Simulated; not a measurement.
# BaMn2P2: which magnetic order is lowest, part 2 of 2

A self-consistent run ends on one state, which hangs on the start. Several orders of BaMn2P2 are therefore started and their energies compared.

Plane-wave spin-polarised DFT; first run at PBEsol; each input names its own settings.

So far, largest site moment (μB): step 2 (run 1 (ferro ++)) 2.17.

### 3. Order 2, typed as antiferro +− (continued)

Level of this step: PBEsol; plane-wave spin-polarised DFT, collinear, default PAW files, self-consistent single point.

ELF in the ac plane of the conventional cell at fractional y = 0.000, with atoms of Ba and Mn and P within 0.2 Å of it. It is the smooth field of the valence electrons, not physical close to the nuclei.

Ten even steps from '0' (0.02) to '9' (0.85), each cell a mean:
```
35996100038984
99851000003689
32100111110123
00011111111100
11111234321111
43212689741234
77632578632467
35874222236874
02797421368951
78997421258997
98863100025789
33210000001233
55421000002345
99975200136899
46997421368985
02797421258950
57863234324786
66522689742356
33212578641123
11111122211111
00011111111000
55310011100245
89973000014898
14896200038972
```
Columns run along a (4.0 Å), rows up along c (13.1 Å), edges of the conventional cell, whose origin can differ from the input's. Atoms in or near the plane, at fractional coordinates: Ba at (0.00, 0.00), Mn at (0.50, 0.75), Mn at (0.50, 0.25), P at (0.00, 0.36), P at (0.00, 0.64).

### 4. Run 3 (antiferro q=(0,1/2,0) +−+−)

Wavevectors q are in fractions of the reciprocal vectors of the first cell as typed.

This order needs a doubled cell of 10 atoms.

Input file input.yaml:

```yaml
crystal:
  lattice:
    - [-2.0185, 2.0185, 6.5305]
    - [4.037, -4.037, 13.061]
    - [2.0185, 2.0185, -6.5305]
  atoms:
    - { symbol: Ba, position: [0.0, 0.0, 0.0] }
    - { symbol: Ba, position: [0.0, 0.5, 0.0] }
    - { symbol: Mn, position: [0.75, 0.125, 0.5], spin: 3.5 }
    - { symbol: Mn, position: [0.75, 0.625, 0.5], spin: -3.5 }
    - { symbol: Mn, position: [0.25, 0.375, 0.5], spin: 3.5 }
    - { symbol: Mn, position: [0.25, 0.875, 0.5], spin: -3.5 }
    - { symbol: P, position: [0.357, 0.1785, 0.0] }
    - { symbol: P, position: [0.357, 0.6785, 0.0] }
    - { symbol: P, position: [0.643, 0.3215, 0.0] }
    - { symbol: P, position: [0.643, 0.8215, 0.0] }
magnetization:
  spin_polarized: true
kpoints:
  mp_grid: { grid: [16, 8, 16] }
hamiltonian:
  xc: pbesol
scf:
  occupations: { method: fermi_dirac, width: 0.05 }
  lower_state_search: "off"
checkpoint:
  write: ground.run
  compress: false
  write_wavefunctions: false
  write_every: 100000
```

Run with:

```
> dft run input.yaml --threads 8 --pin off --max-ram 15360MiB --backend cpu --events-out ev --progress --plain --runs-dir out
```

Numbers of over 12 decimals in the logs are rounded to 6 here.

Output:

```text
[...]
Crystal: 10 atoms, lattice volume = 212.860 Å³
Basis set: ecut = 420 eV, 4147 PW (Γ), FFT grids on a1+a3, a2+2a3, a3
Bands: 69, of which v1, the nominal top of the filled ones, is band 50 counted from 1 (49 counted from 0)
Symmetry: 4 space group operations
[...]
k-points: 554 of 2048
[...]
Starting moments: Σ|m| = 14 μB on 4 of 10 sites
[...]
Free energy (F): -30166.815852 eV
[...]
Internal energy: -30166.746034 eV  (E = F + TS)
E sigma→0 (E₀):  -30166.780943 eV
Entropy (-TS):   -0.069818 eV (-6.982 meV/atom)
Fermi energy:    10.129151 eV
[...]
[key lines of the parts left out:]
SCF converged after 12 iterations
Magnetization: 0.0000 μB (50.0000 up, 50.0000 down)
```

Wall time 85 s (8 threads of Arm Neoverse V2, shared host); peak memory 7.5 GiB; 11 min of CPU time.

Site moment by atom:

| atom | site moment (μB) |
| --- | --- |
| Ba1 | 0.00 |
| Ba2 | 0.00 |
| Mn3 | 3.04 |
| Mn4 | -3.04 |
| Mn5 | 3.04 |
| Mn6 | -3.04 |
| P7 | -0.03 |
| P8 | 0.03 |
| P9 | -0.03 |
| P10 | 0.03 |

The run ends antiferromagnetic, with moments up to 3.04 μB, 61.5 meV an atom below the first run in free energy.

### 5. Order 4, typed as antiferro q=(0,0,1/2) +−+−

A self-consistent run from these starting moments shows which magnetic state they lead to.

The cell is doubled to 10 atoms to hold this order.

This run holds the same structure in another cell (b 14.254 → 7.127 Å, c 7.127 → 14.254 Å).

input.yaml, the sections that differ from step 4:

```yaml
crystal:
  lattice:
    - [-2.0185, 2.0185, 6.5305]
    - [2.0185, -2.0185, 6.5305]
    - [4.037, 4.037, -13.061]
  atoms:
    - { symbol: Ba, position: [0.0, 0.0, 0.0] }
    - { symbol: Ba, position: [0.0, 0.0, 0.5] }
    - { symbol: Mn, position: [0.75, 0.25, 0.25], spin: 3.5 }
    - { symbol: Mn, position: [0.75, 0.25, 0.75], spin: -3.5 }
    - { symbol: Mn, position: [0.25, 0.75, 0.25], spin: 3.5 }
    - { symbol: Mn, position: [0.25, 0.75, 0.75], spin: -3.5 }
    - { symbol: P, position: [0.357, 0.357, 0.0] }
    - { symbol: P, position: [0.357, 0.357, 0.5] }
    - { symbol: P, position: [0.643, 0.643, 0.0] }
    - { symbol: P, position: [0.643, 0.643, 0.5] }
kpoints:
  mp_grid: { grid: [16, 16, 8] }
# magnetization, hamiltonian, scf, checkpoint: as in step 4
```

Output:

```text
[...]
Crystal: 10 atoms, lattice volume = 212.860 Å³
Basis set: ecut = 420 eV, 4171 PW (Γ), FFT grids on a1+a2+a3, a2, −a1+a2
Bands: 69, of which v1, the nominal top of the filled ones, is band 50 counted from 1 (49 counted from 0)
Symmetry: 8 space group operations
[...]
k-points: 333 of 2048
[...]
Starting moments: Σ|m| = 14 μB on 4 of 10 sites
[...]
Free energy (F): -30166.918810 eV
[...]
Internal energy: -30166.897893 eV  (E = F + TS)
E sigma→0 (E₀):  -30166.908351 eV
Entropy (-TS):   -0.020917 eV (-2.092 meV/atom)
Fermi energy:    10.115452 eV
[...]
[key lines of the parts left out:]
SCF converged after 11 iterations
Magnetization: 0.0000 μB (50.0000 up, 50.0000 down)
```

Wall time 50 s (8 threads); peak memory 4.9 GiB.

The run ends antiferromagnetic, with moments up to 3.23 μB, 71.8 meV an atom below the first run in free energy.

### 6. Ranking

Lowest of the starts tried; no proof of the ground state. Ranking, by row:

```csv
typed order,final state,order kept,energy over the lowest (meV an atom),energy (meV a magnetic atom),largest moment (μB),net moment (μB a cell),atoms
antiferro +-,antiferromagnetic,yes,0,0,3.249,0,5
"antiferro q=(0,0,1/2) +-+-",antiferromagnetic,yes,61.16,152.9,3.231,0,10
"antiferro q=(0,1/2,0) +-+-",antiferromagnetic,yes,71.46,178.6,3.043,0,10
ferro ++,ferromagnetic,yes,132.9,332.4,2.168,4.34,5
```

### 7. Summary of results

| Property | Result |
| --- | --- |
| lowest state found | antiferromagnetic (typed antiferro +−) |
| largest site moment in that state | 3.25 μB |
| net moment a cell in that state | 0 μB |
| next state | antiferromagnetic, 153 meV a magnetic atom higher |

What this shows: Of the runs that finished, the antiferromagnetic state from the start «antiferro +−» lies lowest, with moments up to 3.25 μB, 153 meV a magnetic atom below the next, another antiferromagnetic state. The moment on Mn2 and its copies runs from 2.17 to 3.25 μB over the orders, so it hangs on the order, and a model of rigid spins is rough.

**Limits.** Only free energies at a smearing of 0.05 eV are compared; with states at the Fermi level the differences shift at zero width. Only 4 distinct end states were reached, which is no proof of the ground state: further patterns and wavevectors are not in the ranking. Computed site moments are spin alone, inside a sphere; measured ones hold the orbital part as well. The cell is a database entry; whether it is the phase that this substance takes at low temperature was not checked, so the results belong to this structure alone. The program's own search for lower states was off in the run that this rests on.

Computed beside measured:

| quantity | measured | PBEsol |
| --- | --- | --- |
| moment (Mn) (μB) | 4.2 | 3.25 (-22.6 %) |

Measured values from arxiv:2402.06432 (2024).

How well it matches: The moment is off by -22.6 %. No cell relaxation is part of this session.

[Logs and program files are shortened in this print: banners, set-up blocks, solver, clock and traceback lines can be left out without a mark of their own.]

[Logs are printed without paths, hosts, clocks, repeated set-up lines and the standing remarks that a program may print on its own settings, such as how far it seeks lower states.]

[Hosts, paths, dates, database ids (printed as entryN), source tags and the programs' standing remarks are cut or masked in the printed files.]

[Where a cell is said to come from a database of computed structures, the database is the Materials Project.]
